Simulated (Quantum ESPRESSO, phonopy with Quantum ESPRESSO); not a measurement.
# LiH (Fm-3m): a volume series of phonon spectra, part 6 of 8

Wanted: mode Grüneisen parameters of LiH and a free-energy fit over volumes.

Measurements to reproduce:
- heat capacity C_P per formula unit 28.1 J/mol/K and bulk modulus 33.7 GPa near room temperature (given in “High-Throughput Prediction of Finite-Temperature Properties using the Quasi-Harmonic Approximation”, 2016, arXiv:1603.06924)

Quantum ESPRESSO 7.5; DFT PBE, scalar-relativistic, plane waves, GBRV ultrasoft pseudopotentials.

So far. Step 4 (Self-consistent run): On a basis chosen for the relaxed cell the pressure is 0 GPa, small enough for phonons. Step 5 (Zone-centre response): The Born charges sum to zero within 0.0041 e; the rest is removed before use. Acoustic frequencies in this log differ from zero by the error of the sum rule, which ph.x does not impose.

The database entry behind the starting cell differs from later determinations by our own check (the deuteride, about 0.2 % short), so it need not match the best structure at ambient conditions.

### 8. Phonons, V/V0 1

This step: DFT PBE, scalar-relativistic, plane waves, GBRV ultrasoft pseudopotentials (phonopy with Quantum ESPRESSO 4.10.0 / 7.5).

Run time: 16 min. Hardware: 4 threads of Arm Neoverse V2, shared host; 64 min of CPU time.

Numbers from this step:

| Quantity | Value |
| --- | --- |
| point group | m-3m |
| highest frequency found | 1081 cm⁻¹ |
| Debye temperature from the second moment | 1241 K |
| lowest frequency on the path | 0.1 cm⁻¹ |
| zero-point energy | 0.2232 eV/cell |
| Γ frequencies | 0, 0, 0, 584.3, 584.3, 584.3 cm⁻¹ (negative: imaginary) |

Phonopy, LO-TO term from ph.x's tensors. Phonon branches along the path, in cm⁻¹:

```csv
point,branch 1,branch 2,branch 3,branch 4,branch 5,branch 6
Γ,0,0,0,584,584,1078
halfway,247,247,334,715,715,1061
X,314,314,414,819,819,1032
halfway,312,337,408,818,855,1018
U,306,387,390,810,930,975
jump to K,306,387,390,810,930,975
halfway,216,274,383,738,752,1063
Γ,0,0,0,584,584,1078
halfway,201,201,360,708,708,1081
L,272,272,521,770,770,1065
halfway,293,325,460,797,860,1022
W,348,372,372,870,933,933
halfway,331,335,402,846,856,1004
X,314,314,414,819,819,1032
```

The phonon branches as a text plot (rows in cm⁻¹):

```
   1059 |**********           ************************
   1014 |          ******   **                        **     ****
    969 |                ***                            ** **
    924 |                ***                            ****
    878 |               *   **                        ** *****
    833 |            *****                           * **    ****
    788 |         ***     ******                *******
    743 |       **            ***            ***
    698 |     **                 **         *
    653 |  ***                     **      *
    608 | *                          *  ***
    563 |*                            **
    518 |                                       *****
    473 |                                      *     **
    428 |          *****   *****             **        **     ***
    383 |       ***     ****    *                        *****
    338 |     **      ***   **   **         *         **********
    293 |    *  *****************          *     *******        *
    248 |     **              ** ****        ****
    203 |  ***                  *        ** *
    158 |  **                    ****      *
    113 | *                        ***  ***
     68 | *                          *  *
     23 |*                            **
         Γ           X  U|K            Γ         L        W     X
```

Harmonic. Thermo, by row:

```csv
T (K),F_vib (meV/atom),S (J/mol-atom/K),C_V (J/mol-atom/K)
0,111.6,0,0
50,111.6,0.081,0.328
100,111.4,1.005,2.995
150,110.4,2.849,6.257
200,108.4,5.047,9.097
250,105.2,7.349,11.57
300,100.8,9.652,13.69
350,95.17,11.9,15.47
400,88.44,14.07,16.94
450,80.61,16.13,18.14
500,71.73,18.1,19.11
550,61.87,19.96,19.91
600,51.07,21.72,20.57
650,39.38,23.39,21.11
700,26.85,24.97,21.57
750,13.51,26.47,21.95
800,-0.58,27.9,22.27
850,-15.39,29.25,22.55
900,-30.89,30.55,22.78
950,-47.04,31.79,22.98
1000,-63.82,32.97,23.16
```

Phonopy on the run's constants, 21x21x21 mesh, Gaussian sigma 8.1 cm⁻¹. The modes by wavenumber; read off at these points; values in 1/cm⁻¹/cell:

```csv
wavenumber (cm⁻¹),H,Li
0.0,0,1.0e-5
25.0,0,0
50.0,1.0e-5,8.8e-5
75.0,2.0e-5,1.7e-4
100.0,4.0e-5,3.6e-4
125.0,6.9e-5,7.0e-4
150.0,8.0e-5,9.7e-4
175.0,1.3e-4,0.00181
200.0,1.7e-4,0.00315
225.0,1.8e-4,0.00497
250.0,2.0e-4,0.00864
275.0,1.7e-4,0.0170
296.6,1.3e-4,0.0200
300.0,1.2e-4,0.0200
325.0,1.1e-4,0.0142
350.0,8.5e-5,0.00881
375.0,1.0e-4,0.00503
400.0,1.6e-4,0.0109
410.7,1.7e-4,0.0134
425.0,1.4e-4,0.00992
450.0,8.0e-5,0.00573
475.0,4.0e-5,0.00331
500.0,1.5e-5,0.00170
525.0,0,2.0e-4
550.0,0,0
575.0,2.3e-5,5.6e-7
600.0,3.9e-4,4.6e-5
625.0,8.4e-4,8.1e-5
650.0,0.00135,1.1e-4
675.0,0.00208,1.2e-4
700.0,0.00308,1.4e-4
725.0,0.00466,1.4e-4
750.0,0.00774,1.4e-4
775.0,0.0149,1.1e-4
781.4,0.0159,1.0e-4
800.0,0.0146,5.4e-5
825.0,0.0110,3.9e-5
850.0,0.00684,2.0e-5
875.0,0.00479,1.0e-5
900.0,0.00383,0
925.0,0.00232,0
950.0,0.00116,0
975.0,0.00321,1.5e-6
1000.0,0.00634,1.7e-5
1025.0,0.0103,8.7e-5
1030.9,0.0109,1.2e-4
1050.0,0.0105,2.7e-4
1075.0,0.00790,5.8e-4
1100.0,2.1e-4,2.5e-5
```

No LO-TO term. Modes at Γ, with each element's share of the kinetic energy:

```csv
mode,frequency (cm⁻¹),symmetry,Li %,H %
1,0.0,T1u,87,13
2,0.0,T1u,87,13
3,0.0,T1u,87,13
4,584.3,T1u,13,87
5,584.3,T1u,13,87
6,584.3,T1u,13,87
```

Displacements in mode 6 (584.3 cm⁻¹), the largest set to 1:
```
Li1  0.00  0.01 -0.15
H2   0.00 -0.05  1.00
```

No mode is imaginary beyond numerical noise along the path.

The time given is that of the 2 pw.x runs on displaced cells behind this step, not all of which are shown.

### 9. Self-consistent run, V/V0 1.02

A tight ground state at this cell gives the energy and pressure of this member.

This step: DFT PBE, scalar-relativistic, plane waves, GBRV ultrasoft pseudopotentials (Quantum ESPRESSO 7.5).

System of this step: LiH. It takes space group Fm-3m (No. 225, cubic). The conventional cell has a = 4.033 Å, b = 4.033 Å, c = 4.033 Å, α = 90.00°, β = 90.00°, γ = 90.00°. Nearest to Li lie 6 H at 2.02 Å. Nearest to H lie 6 Li at 2.02 Å. Farther neighbours are not listed.

scf.in reads:

```
 &control
    calculation='scf',
    prefix='x',
    outdir='./tmp',
    pseudo_dir='./pseudo',
    tprnfor=.true.,
    tstress=.true.,
 /
 &system
    ibrav=0,
    nat=2,
    ntyp=2,
    ecutwfc=45.0,
    ecutrho=270.0,
    occupations='fixed',
    nbnd=4,
 /
 &electrons
    conv_thr=1.0d-12,
    mixing_beta=0.7,
    electron_maxstep=100,
 /
ATOMIC_SPECIES
 Li      6.9400  Li.upf
 H       1.0080  H.upf
CELL_PARAMETERS angstrom
     0.000000000    2.016709747    2.016709747
     2.016709747    0.000000000    2.016709747
     2.016709747    2.016709747    0.000000000
ATOMIC_POSITIONS crystal
 Li     0.000000000   0.000000000   0.000000000
 H      0.500000000   0.500000000   0.500000000
K_POINTS automatic
 12 12 12 0 0 0
```

Started as:

```bash
$ OMP_NUM_THREADS=1 mpirun -n 4 pw.x -nk 4 -in scf.in > scf.out
```

What it wrote:

```text
[banner, memory and clock lines left out]
Program PWSCF v.7.5

     Message from routine setup:
     using ibrav=0 with symmetry is DISCOURAGED, use correct ibrav instead

     G-vector sticks info

     bravais-lattice index     =            0
     lattice parameter (alat)  =       5.3896  a.u.
     unit-cell volume          =     110.7023 (a.u.)^3
     number of atoms/cell      =            2
     number of atomic types    =            2
     number of electrons       =         4.00
[...]
atom    2 type  2   force =    -0.00000000    0.00000000    0.00000000

     Total force =     0.000000     Total SCF correction =     0.000000

     Computing stress (Cartesian axis) and pressure

          total   stress  (Ry/bohr**3)                   (kbar)     P=       -6.95
  -0.00004723   0.00000000   0.00000000           -6.95        0.00        0.00
   0.00000000  -0.00004723   0.00000000            0.00       -6.95        0.00
   0.00000000   0.00000000  -0.00004723            0.00        0.00       -6.95

     XML data file, charge density, pseudopotentials, collected wavefunctions
[key lines of the parts left out:]
!    total energy              =     -15.69972156 Ry
convergence has been achieved in   9 iterations
```

It took 1.3 s on 4 MPI ranks; 5.1 s of CPU time.

At this level the gap is 3.00 eV on the k-mesh of the self-consistent run, which can miss the band edges.

### 10. Born charges and dielectric tensor

In a polar crystal the Born charges and ε∞ give the long-range dipole term that a finite supercell misses.

ph.in reads:

```
phonons
 &inputph
    prefix='x',
    outdir='./tmp',
    fildyn='x.dyn',
    tr2_ph=1.0d-18,
    epsil=.true.,
 /
0.000000000 0.000000000 0.000000000
```

scf.in is that of step 9.

Started as:

```bash
$ OMP_NUM_THREADS=1 mpirun -n 4 ph.x -nk 4 -in ph.in > ph.out
```

What it wrote:

```text
[banner, memory and clock lines left out]
Program PHONON v.7.5

     ./tmp/x.save/

     IMPORTANT: XC functional enforced from input :
     Exchange-correlation= PBE
                           (   1   4   3   4   0   0   0)
     Any further DFT definition will be discarded
     Please, verify this is what you really want

     G-vector sticks info

     Reading collected, re-writing distributed wavefunctions in ./tmp/

     Number and degeneracy of irreps per q-point
       N         xq(1)         xq(2)         xq(3)   N irreps
[...]
freq (    1) =       0.137552 [THz] =       4.588255 [cm-1]
     freq (    2) =       0.137552 [THz] =       4.588255 [cm-1]
     freq (    3) =       0.137552 [THz] =       4.588255 [cm-1]
     freq (    4) =      16.933590 [THz] =     564.843766 [cm-1]
     freq (    5) =      16.933590 [THz] =     564.843766 [cm-1]
     freq (    6) =      16.933590 [THz] =     564.843766 [cm-1]
 **************************************************************************

     Mode symmetry, O_h (m-3m)  point group:

     freq (   1-   3) =          4.6  [cm-1]   --> T_1u G_15  G_4- I
     freq (   4-   6) =        564.8  [cm-1]   --> T_1u G_15  G_4- I
```

Run time: 8.5 s. Hardware: 4 MPI ranks.

The Born charges sum to zero within 0.0040 e; the rest is removed before use. Acoustic frequencies in this log differ from zero by the error of the sum rule, which ph.x does not impose.

### 11. A displaced supercell

One atom (for the harmonic constants) or a pair of atoms (for the cubic ones) is moved by a few hundredths of an ångström; the forces on all atoms give a column of force constants. The threshold is tight because the forces are small.

System of this step: LiH. The cell holds 128 atoms: 64 Li and 64 H. Cell: a = 11.408 Å, b = 11.408 Å, c = 11.408 Å, α = 60.0°, β = 60.0°, γ = 60.0°. It derives from LiH, repeated 4×4×4.

disp-00001.in reads:

```
 &control
    calculation='scf',
    prefix='x',
    outdir='./tmp',
    pseudo_dir='./pseudo',
    tprnfor=.true.,
    disk_io='none',
 /
 &system
    ibrav=0,
    nat=128,
    ntyp=2,
    ecutwfc=45.0,
    ecutrho=270.0,
    occupations='fixed',
    nbnd=130,
 /
 &electrons
    conv_thr=1.0d-11,
    mixing_beta=0.7,
    electron_maxstep=100,
 /
ATOMIC_SPECIES
 Li      6.9400  Li.upf
 H       1.0080  H.upf
CELL_PARAMETERS angstrom
     0.000000000    8.066838990    8.066838990
     8.066838990    0.000000000    8.066838990
     8.066838990    8.066838990    0.000000000
ATOMIC_POSITIONS crystal
 Li     0.001753120   0.000000000   0.000000000
 Li     0.250000000   0.000000000   0.000000000
 Li     0.500000000   0.000000000   0.000000000
 Li     0.750000000   0.000000000   0.000000000
 Li     0.000000000   0.250000000   0.000000000
 Li     0.250000000   0.250000000   0.000000000
 Li     0.500000000   0.250000000   0.000000000
 Li     0.750000000   0.250000000   0.000000000
 Li     0.000000000   0.500000000   0.000000000
 Li     0.250000000   0.500000000   0.000000000
 Li     0.500000000   0.500000000   0.000000000
 Li     0.750000000   0.500000000   0.000000000
 Li     0.000000000   0.750000000   0.000000000
 Li     0.250000000   0.750000000   0.000000000
 Li     0.500000000   0.750000000   0.000000000
 Li     0.750000000   0.750000000   0.000000000
 Li     0.000000000   0.000000000   0.250000000
 Li     0.250000000   0.000000000   0.250000000
 Li     0.500000000   0.000000000   0.250000000
 Li     0.750000000   0.000000000   0.250000000
 Li     0.000000000   0.250000000   0.250000000
 Li     0.250000000   0.250000000   0.250000000
 Li     0.500000000   0.250000000   0.250000000
 Li     0.750000000   0.250000000   0.250000000
 Li     0.000000000   0.500000000   0.250000000
 Li     0.250000000   0.500000000   0.250000000
 Li     0.500000000   0.500000000   0.250000000
 Li     0.750000000   0.500000000   0.250000000
 Li     0.000000000   0.750000000   0.250000000
 Li     0.250000000   0.750000000   0.250000000
[... 92 atom lines left out ...]
 H      0.625000000   0.625000000   0.875000000
 H      0.875000000   0.625000000   0.875000000
 H      0.125000000   0.875000000   0.875000000
 H      0.375000000   0.875000000   0.875000000
 H      0.625000000   0.875000000   0.875000000
 H      0.875000000   0.875000000   0.875000000
K_POINTS automatic
 2 2 2 0 0 0
```

Started as:

```bash
$ OMP_NUM_THREADS=1 mpirun -n 2 pw.x -nk 2 -in disp-00001.in > disp-00001.out
```

What it wrote:

```text
[banner, memory and clock lines left out]
Program PWSCF v.7.5

     Message from routine setup:
     using ibrav=0 with symmetry is DISCOURAGED, use correct ibrav instead

     G-vector sticks info

     bravais-lattice index     =            0
     lattice parameter (alat)  =      21.5584  a.u.
     unit-cell volume          =    7084.9496 (a.u.)^3
     number of atoms/cell      =          128
     number of atomic types    =            2
     number of electrons       =       256.00
[...]
atom    1 type  1   force =     0.00000000   -0.00166490   -0.00166490
     atom    2 type  1   force =    -0.00000000    0.00033468    0.00033468
     atom    3 type  1   force =    -0.00000000    0.00003565    0.00003565
[...]
atom  127 type  2   force =    -0.00000002   -0.00002149   -0.00002149
     atom  128 type  2   force =    -0.00006330   -0.00002622   -0.00002622

     Total force =     0.002674     Total SCF correction =     0.000004
     Message from routine punch:
     Nothing written, as per user request (disk_io='none')
[key lines of the parts left out:]
!    total energy              =   -1004.78168377 Ry
convergence has been achieved in  12 iterations
```

Run time: 16 min. Hardware: 2 MPI ranks.

### 12. Lattice dynamics at this volume, V/V0 1.02

This step: DFT PBE, scalar-relativistic, plane waves, GBRV ultrasoft pseudopotentials (phonopy with Quantum ESPRESSO 4.10.0 / 7.5).

Run time: 16 min. Hardware: 4 threads.

Phonopy, LO-TO term from ph.x's tensors. Phonon branches along the path, in cm⁻¹:

```csv
point,branch 1,branch 2,branch 3,branch 4,branch 5,branch 6
Γ,0,0,0,564,564,1065
halfway,242,242,324,697,697,1048
X,307,307,402,803,803,1018
halfway,305,330,396,801,839,1004
U,298,379,379,793,914,961
jump to K,298,379,379,793,914,961
halfway,208,270,376,718,734,1050
Γ,0,0,0,564,564,1065
halfway,196,196,354,689,689,1068
L,265,265,513,751,751,1051
halfway,285,316,450,779,844,1007
W,341,362,362,854,918,918
halfway,324,327,391,830,840,990
X,307,307,402,803,803,1018
```

The phonon branches as a text plot (rows in cm⁻¹):

```
   1046 |**********           ************************
   1001 |          ******   **                        **     ****
    957 |                ***                            *  **
    912 |                ***                            ****
    868 |               *   **                         *  ***
    823 |            ***                             ** **   ****
    779 |         ***   ********                  ******
    734 |       **            ***            *******
    690 |     **                 **         *
    645 |    *                     **      *
    601 | ***                      ***   **
    556 |*                            ***
    512 |                                       *****
    467 |                                      *     **
    423 |            *     *****             **        *        *
    378 |       ***** ******    *                       ********
    334 |     **      ***   **              *         **********
    289 |       *******************        *      ******        *
    245 |    ***              **             *******
    200 |  ***                  *****    ** *
    156 |  **                    ****      *
    111 | *                        ***  ***
     67 | *                          *  *
     22 |*                            **
         Γ           X  U|K            Γ         L        W     X
```

No mode is imaginary beyond numerical noise along the path. The highest zone-centre mode (no LO–TO term) moved by -3.4 % for a volume change of +2.0 %.

The time given is that of the 2 pw.x runs on displaced cells behind this step, not all of which are shown.

### 13. Self-consistent run, V/V0 0.98

A tight ground state at this cell gives the energy and pressure of this member.

This step: DFT PBE, scalar-relativistic, plane waves, GBRV ultrasoft pseudopotentials (Quantum ESPRESSO 7.5).

System of this step: LiH. Symmetry: Fm-3m, No. 225, cubic system. Conventional cell: a = 3.980 Å, b = 3.980 Å, c = 3.980 Å, α = 90.00°, β = 90.00°, γ = 90.00°. Nearest to Li lie 6 H at 1.99 Å. Nearest to H lie 6 Li at 1.99 Å. Farther neighbours are not listed.

scf.in: that of step 10 with these lines changed.

```diff
@@ -26,5 +26,5 @@
 CELL_PARAMETERS angstrom
-     0.000000000    2.016709747    2.016709747
-     2.016709747    0.000000000    2.016709747
-     2.016709747    2.016709747    0.000000000
+     0.000000000    1.989995215    1.989995215
+     1.989995215    0.000000000    1.989995215
+     1.989995215    1.989995215    0.000000000
 ATOMIC_POSITIONS crystal
```

Started as:

```bash
$ OMP_NUM_THREADS=1 mpirun -n 4 pw.x -nk 4 -in scf.in > scf.out
```

What it wrote:

```text
[banner, memory and clock lines left out]
Program PWSCF v.7.5

     Message from routine setup:
     using ibrav=0 with symmetry is DISCOURAGED, use correct ibrav instead

     G-vector sticks info

     bravais-lattice index     =            0
     lattice parameter (alat)  =       5.3182  a.u.
     unit-cell volume          =     106.3611 (a.u.)^3
     number of atoms/cell      =            2
     number of atomic types    =            2
     number of electrons       =         4.00
[...]
atom    2 type  2   force =     0.00000000    0.00000000   -0.00000000

     Total force =     0.000000     Total SCF correction =     0.000000

     Computing stress (Cartesian axis) and pressure

          total   stress  (Ry/bohr**3)                   (kbar)     P=        7.57
   0.00005145  -0.00000000  -0.00000000            7.57       -0.00       -0.00
  -0.00000000   0.00005145  -0.00000000           -0.00        7.57       -0.00
  -0.00000000  -0.00000000   0.00005145           -0.00       -0.00        7.57

     XML data file, charge density, pseudopotentials, collected wavefunctions
[key lines of the parts left out:]
!    total energy              =     -15.69971714 Ry
convergence has been achieved in   9 iterations
```

The job ended after 1.3 s (4 MPI ranks; 5 s of CPU time).

The run ends at a pressure of 0.76 GPa.

### 14. Zone-centre response

In a polar crystal the Born charges and ε∞ give the long-range dipole term that a finite supercell misses.

ph.in is that of step 10.

scf.in is that of step 13.

Started as:

```bash
$ OMP_NUM_THREADS=1 mpirun -n 4 ph.x -nk 4 -in ph.in > ph.out
```

What it wrote:

```text
[banner, memory and clock lines left out]
Program PHONON v.7.5

     ./tmp/x.save/

     IMPORTANT: XC functional enforced from input :
     Exchange-correlation= PBE
                           (   1   4   3   4   0   0   0)
     Any further DFT definition will be discarded
     Please, verify this is what you really want

     G-vector sticks info

     Reading collected, re-writing distributed wavefunctions in ./tmp/

     Number and degeneracy of irreps per q-point
       N         xq(1)         xq(2)         xq(3)   N irreps
[...]
freq (    1) =      -0.223011 [THz] =      -7.438841 [cm-1]
     freq (    2) =      -0.223011 [THz] =      -7.438841 [cm-1]
     freq (    3) =      -0.223011 [THz] =      -7.438841 [cm-1]
     freq (    4) =      18.140565 [THz] =     605.104110 [cm-1]
     freq (    5) =      18.140565 [THz] =     605.104110 [cm-1]
     freq (    6) =      18.140565 [THz] =     605.104110 [cm-1]
 **************************************************************************

     Mode symmetry, O_h (m-3m)  point group:

     freq (   1-   3) =         -7.4  [cm-1]   --> T_1u G_15  G_4- I
     freq (   4-   6) =        605.1  [cm-1]   --> T_1u G_15  G_4- I
```

It took 7.9 s on 4 MPI ranks.

ε∞:

```
4.43 0.00 0.00
0.00 4.43 0.00
0.00 0.00 4.43
```

The Born charges sum to zero within 0.0043 e; the rest is removed before use. Acoustic frequencies in this log differ from zero by the error of the sum rule, which ph.x does not impose.

[end of part 6 of 8]

[Logs are printed without paths, hosts, clocks, repeated set-up lines and the standing remarks that a program may print on its own settings, such as how far it seeks lower states.]

[Hosts, paths, dates, database ids (printed as entryN), source tags and the programs' standing remarks are cut or masked in the printed files.]

[A step with changed settings may run another functional than the one named; its input shows which.]

[Pressures of single members of a volume series are the stress at the run's cutoff; with an incomplete basis they can lie off −dE/dV of the same runs, and they are not shown converged.]
